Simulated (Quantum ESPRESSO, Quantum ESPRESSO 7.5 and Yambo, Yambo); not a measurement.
## InSe (GaSe-type monolayer): G0W0 with Yambo, start to end

How does a plane-wave GW calculation on InSe (GaSe-type monolayer) run from the first input to the gap?

Method: PBE and many-body steps on it, plane waves, in Quantum ESPRESSO 7.5 and Yambo 5.3.0.

**What was measured.**

- Gap 2.84 ± 0.05 eV: optical, A exciton (c-v at Gamma) from PL; photoluminescence; 300 K; monolayer (exfoliated monolayer) (“Indirect to direct gap crossover in two-dimensional InSe revealed by ARPES”, 2019, arxiv:1901.06943).

Report form: the programs' logs are mostly left out.

## (1) Set-up

The cell holds 4 atoms: 2 In and 2 Se. Cell: a = 4.088 Å, b = 4.088 Å, c = 19.000 Å, α = 90.0°, β = 90.0°, γ = 120.0°. Vacuum lies along c.

The structure was relaxed with PBE. The runs that relaxed it are not among those shown.

## (2) Ground state

This step: Quantum ESPRESSO 7.5; DFT, PBE, plane waves, norm-conserving pseudopotentials.

The ground-state density comes first.

Input file pw.in:

```
&control
  calculation = 'scf'
  prefix = 'x'
  outdir = 'o'
  pseudo_dir = 'pseudo'
/
&system
  ibrav = 0
  nat = 4
  ntyp = 2
  ecutwfc = 104.0
  nbnd = 51
  force_symmorphic = .true.
/
&electrons
  conv_thr = 1e-10
  electron_maxstep = 80
  mixing_beta = 0.5
/
ATOMIC_SPECIES
  In 114.82 In.upf
  Se 78.971 Se.upf
CELL_PARAMETERS angstrom
  4.0881430588 -0.0000000002 0.0000000000
  -2.0440715292 3.5404357433 0.0000000000
  0.0000000000 0.0000000000 19.0000000000
ATOMIC_POSITIONS crystal
  In 0.3333333333 0.6666666667 0.5743530477
  In 0.3333333333 0.6666666667 0.4256469523
  Se 0.6666666667 0.3333333333 0.6413632745
  Se 0.6666666667 0.3333333333 0.3586367255
K_POINTS automatic
  9 9 1 0 0 0
```

On the command line:

```sh
$ OMP_NUM_THREADS=1 mpirun -n 8 pw.x -nk 8 -in pw.in > pw.out
```

The job ended after 1.8 min (8 MPI ranks of Arm Neoverse V2, shared host; peak memory 2.9 GiB; 14 min of CPU time).

This step gave:

* total energy: -29265.6003 eV
* gap: 1.393 eV
* k of the valence top: 0, 0.1111, 0
* k of the conduction bottom: 0, 0, 0
* least direct gap: 1.457 eV

The gap is indirect, with the least direct gap 0.06 eV higher.

## (3) Bands along the symmetry lines

Levels along a band path, at the cheap level, show where the edges lie and whether the meshes to come will hold them.

Input file pw.in:

```
&control
  calculation = 'bands'
  prefix = 'x'
  outdir = 'o'
  pseudo_dir = 'pseudo'
/
&system
  ibrav = 0
  nat = 4
  ntyp = 2
  ecutwfc = 104.0
  nbnd = 51
  force_symmorphic = .true.
/
&electrons
  conv_thr = 1e-9
  electron_maxstep = 80
  diago_full_acc = .true.
  diago_thr_init = 5e-6
/
ATOMIC_SPECIES
  In 114.82 In.upf
  Se 78.971 Se.upf
CELL_PARAMETERS angstrom
  4.0881430588 -0.0000000002 0.0000000000
  -2.0440715292 3.5404357433 0.0000000000
  0.0000000000 0.0000000000 19.0000000000
ATOMIC_POSITIONS crystal
  In 0.3333333333 0.6666666667 0.5743530477
  In 0.3333333333 0.6666666667 0.4256469523
  Se 0.6666666667 0.3333333333 0.6413632745
  Se 0.6666666667 0.3333333333 0.3586367255
K_POINTS crystal
  25
  0.00000000 0.00000000 0.00000000 1
  0.06250000 0.00000000 0.00000000 1
  0.12500000 0.00000000 0.00000000 1
  0.18750000 0.00000000 0.00000000 1
  0.25000000 0.00000000 0.00000000 1
  0.31250000 0.00000000 0.00000000 1
  0.37500000 0.00000000 0.00000000 1
  0.43750000 0.00000000 0.00000000 1
  0.50000000 0.00000000 0.00000000 1
  0.47916667 0.04166667 0.00000000 1
  0.45833333 0.08333333 0.00000000 1
  0.43750000 0.12500000 0.00000000 1
  0.41666666 0.16666666 0.00000000 1
  0.39583333 0.20833333 0.00000000 1
  0.37500000 0.25000000 0.00000000 1
  0.35416666 0.29166666 0.00000000 1
  0.33333333 0.33333333 0.00000000 1
  0.29166666 0.29166666 0.00000000 1
  0.25000000 0.25000000 0.00000000 1
  0.20833333 0.20833333 0.00000000 1
  0.16666666 0.16666666 0.00000000 1
  0.12500000 0.12500000 0.00000000 1
  0.08333333 0.08333333 0.00000000 1
  0.04166667 0.04166667 0.00000000 1
  0.00000000 0.00000000 0.00000000 1
```

Elapsed: 47 s, on 8 MPI ranks; peak memory 2.5 GiB.

This step gave:

- gap: 1.386 eV
- k of the valence top: 0.0833, 0.0833, 0
- k of the conduction bottom: 0, 0, 0
- least direct gap: 1.457 eV

The gap is 1.386 eV, −0.008 eV from the run before at this level.

The electronic bands at the labelled points (eV, zero at the top of the highest filled band):

```tsv
point	band 42	band 43	band 44	band 45	band 46	band 47	band 48	band 49
Γ	-0.60	-0.53	-0.53	-0.07	1.39	2.60	4.86	4.86
halfway	-1.72	-1.15	-1.02	-0.10	2.54	2.82	4.64	4.75
M	-1.59	-1.54	-1.42	-0.92	2.16	2.26	4.16	4.45
halfway	-2.21	-1.89	-1.36	-0.94	2.66	2.66	4.27	4.78
K	-2.74	-1.73	-1.28	-1.08	2.59	2.94	4.01	5.05
halfway	-1.65	-1.65	-1.44	-0.15	2.83	3.25	4.20	5.04
Γ	-0.60	-0.53	-0.53	-0.07	1.39	2.60	4.86	4.86
```

## (4) Empty states on the mesh, 6×6×1 mesh, 123 bands

The sums over transitions need many empty states on a uniform mesh; this step solves for them.

Input file pw.in:

```
&control
  calculation = 'nscf'
  prefix = 'x'
  outdir = 'o'
  pseudo_dir = 'pseudo'
/
&system
  ibrav = 0
  nat = 4
  ntyp = 2
  ecutwfc = 104.0
  nbnd = 123
  force_symmorphic = .true.
/
&electrons
  conv_thr = 1e-9
  electron_maxstep = 80
  diago_full_acc = .true.
  diago_thr_init = 5e-6
/
ATOMIC_SPECIES
  In 114.82 In.upf
  Se 78.971 Se.upf
CELL_PARAMETERS angstrom
  4.0881430588 -0.0000000002 0.0000000000
  -2.0440715292 3.5404357433 0.0000000000
  0.0000000000 0.0000000000 19.0000000000
ATOMIC_POSITIONS crystal
  In 0.3333333333 0.6666666667 0.5743530477
  In 0.3333333333 0.6666666667 0.4256469523
  Se 0.6666666667 0.3333333333 0.6413632745
  Se 0.6666666667 0.3333333333 0.3586367255
K_POINTS automatic
  6 6 1 0 0 0
```

On the command line:

```sh
$ OMP_NUM_THREADS=1 mpirun -n 8 pw.x -nk 4 -in pw.in > pw.out
```

Elapsed: 59 s, on 8 MPI ranks; peak memory 2.1 GiB.

Numbers from this step:

- gap: 1.392 eV
- k of the valence top: 0, 0.1667, 0
- k of the conduction bottom: 0, 0, 0
- least direct gap: 1.457 eV
- k points computed: 7
- lowest point of the top converged band, above the valence top: 25.54 eV

On this mesh the gap is 1.392 eV.

## (5) Conversion and set-up

This step: Yambo 5.3.0; conversion and set-up on PBE, plane waves, norm-conserving pseudopotentials.

The states are converted to the many-body program's format and the q mesh is built.

On the command line:

```sh
$ (cd o/x.save; p2y > p2y.log; mv SAVE ../..); yambo > setup.log
```

## (6) Screening and self-energy, 6×6×1 mesh, 123 bands, screening to 88.4 eV

Now the one-shot GW correction: screening in the RPA, then the self-energy of the levels asked for.

This step: G0W0 on PBE, plane waves, norm-conserving pseudopotentials.

Input file gw1.in:

```
HF_and_locXC
gw0
dyson
ppa
em1d
rim_cut
rim_w
RandQpts= 3000000
RandGvec= 100 RL
CUTGeo= "slab z"
RandGvecW= 9 RL
EXXRLvcs= 104 Ry
VXCRLvcs= 416 Ry
Chimod= "HARTREE"
% BndsRnXp
 1 | 123 |
%
NGsBlkXp= 6.5 Ry
% LongDrXp
 1 | 1 | 0 |
%
% GbndRnge
 1 | 123 |
%
DysSolver= "n"
ExtendOut
PPAPntXp= 27.21138 eV
% QPkrange
 2 | 2 | 44 | 47 |
 1 | 1 | 44 | 47 |
%
```

On the command line:

```sh
$ OMP_NUM_THREADS=2 mpirun -n 4 yambo -F gw1.in -J gw1 -C gw1 > gw1.log
```

This step gave:

- G0W0 gap on the points computed: 2.729 eV
- starting gap on the mesh: 1.392 eV
- k of the valence top: 0, 0.1667, 0
- k of the conduction bottom: 0, 0, 0
- least direct G0W0 gap on the computed points: 2.816 eV
- Z at the valence top: 0.7725
- Z at the conduction bottom: 0.7875

The gap on the mesh goes from 1.39 eV to 2.73 eV, a correction of +1.34 eV.

Limits: finite bands, cutoff and mesh; no spin-orbit coupling. v1 is the top filled band, c1 the lowest empty one. The levels before and after the correction (eV, zero at the valence-band top of each column):

```tsv
	conduction bottom	valence top
Kohn-Sham	1.39	0.00
G0W0	2.73	0.00
```

```tsv
	level	energy (eV)
Kohn-Sham	Γ v2	-0.524
Kohn-Sham	Γ v1	-0.065
Kohn-Sham	Γ c1	1.392
Kohn-Sham	Γ c2	2.607
Kohn-Sham	(0 0.167 0) v2	-0.782
Kohn-Sham	(0 0.167 0) v1	0.000
Kohn-Sham	(0 0.167 0) c1	2.303
Kohn-Sham	(0 0.167 0) c2	3.313
G0W0	Γ v2	-0.371
G0W0	Γ v1	-0.087
G0W0	Γ c1	2.729
G0W0	Γ c2	3.889
G0W0	(0 0.167 0) v2	-0.675
G0W0	(0 0.167 0) v1	0.000
G0W0	(0 0.167 0) c1	3.846
G0W0	(0 0.167 0) c2	4.609
```

## (7) Where the time went

Times are wall times on the hardware named with each run, good to a factor of about two.

```tsv
step	time	memory (GiB)
ground state	1.8 min	2.9
bands along the symmetry lines	47 s	2.5
empty states on the mesh	59 s	2.1
```

## (8) Results

```
PBE gap              : 1.39 eV, indirect
G0W0 gap on the mesh : 2.73 eV
GW settings          : 6×6×1 mesh, 123 bands, screening to 88.4 eV, Godby-Needs plasmon pole
known limits         : not at the basis limit; no spin-orbit coupling
```

What this shows: G0W0 moves the gap on the mesh from 1.39 eV to 2.73 eV (+1.34 eV), with Z of 0.77 and 0.79 at the edges. Only 2 of the mesh's irreducible points were corrected, so a valley elsewhere could overtake. The dearest step here is «screening and self-energy». Against experiment, by G0W0@PBE: the direct gap of 2.82 eV lies −0.02 eV from the measured 2.84 ± 0.05 eV (exciton, 300 K, 2019). An exciton line or allowed optical edge lies below the quasiparticle gap by the binding energy; a forbidden edge can push the onset above it. The computed sheet is free-standing; a substrate or cover screens it further and lowers both gap and binding, while the exciton line moves little. The calculation has static nuclei and no excitons; a measured gap holds zero-point and thermal motion, which mostly lowers it. Bands and cutoff are finite, so the gap is not at the basis limit. The miss can reach some tenths of an eV and take either sign; the mesh is an error of its own. In the G0W0 run levels were corrected at 2 k points alone, so a gap called «on the mesh» is the least over those, and an edge elsewhere would be missed. The many-body steps are scalar-relativistic: spin-orbit coupling is not in them.

[Paths, hosts, dates, memory and timing lines, banners, echoed tables and standing remarks are left out of the program output.]

[Logs are printed without paths, hosts, clocks, repeated set-up lines and the standing remarks that a program may print on its own settings, such as how far it seeks lower states.]

[Runs of the session that timed out or met a known fault of the program may be left out.]

[Hosts, paths, dates, database ids (printed as entryN), source tags and the programs' standing remarks are cut or masked in the printed files.]
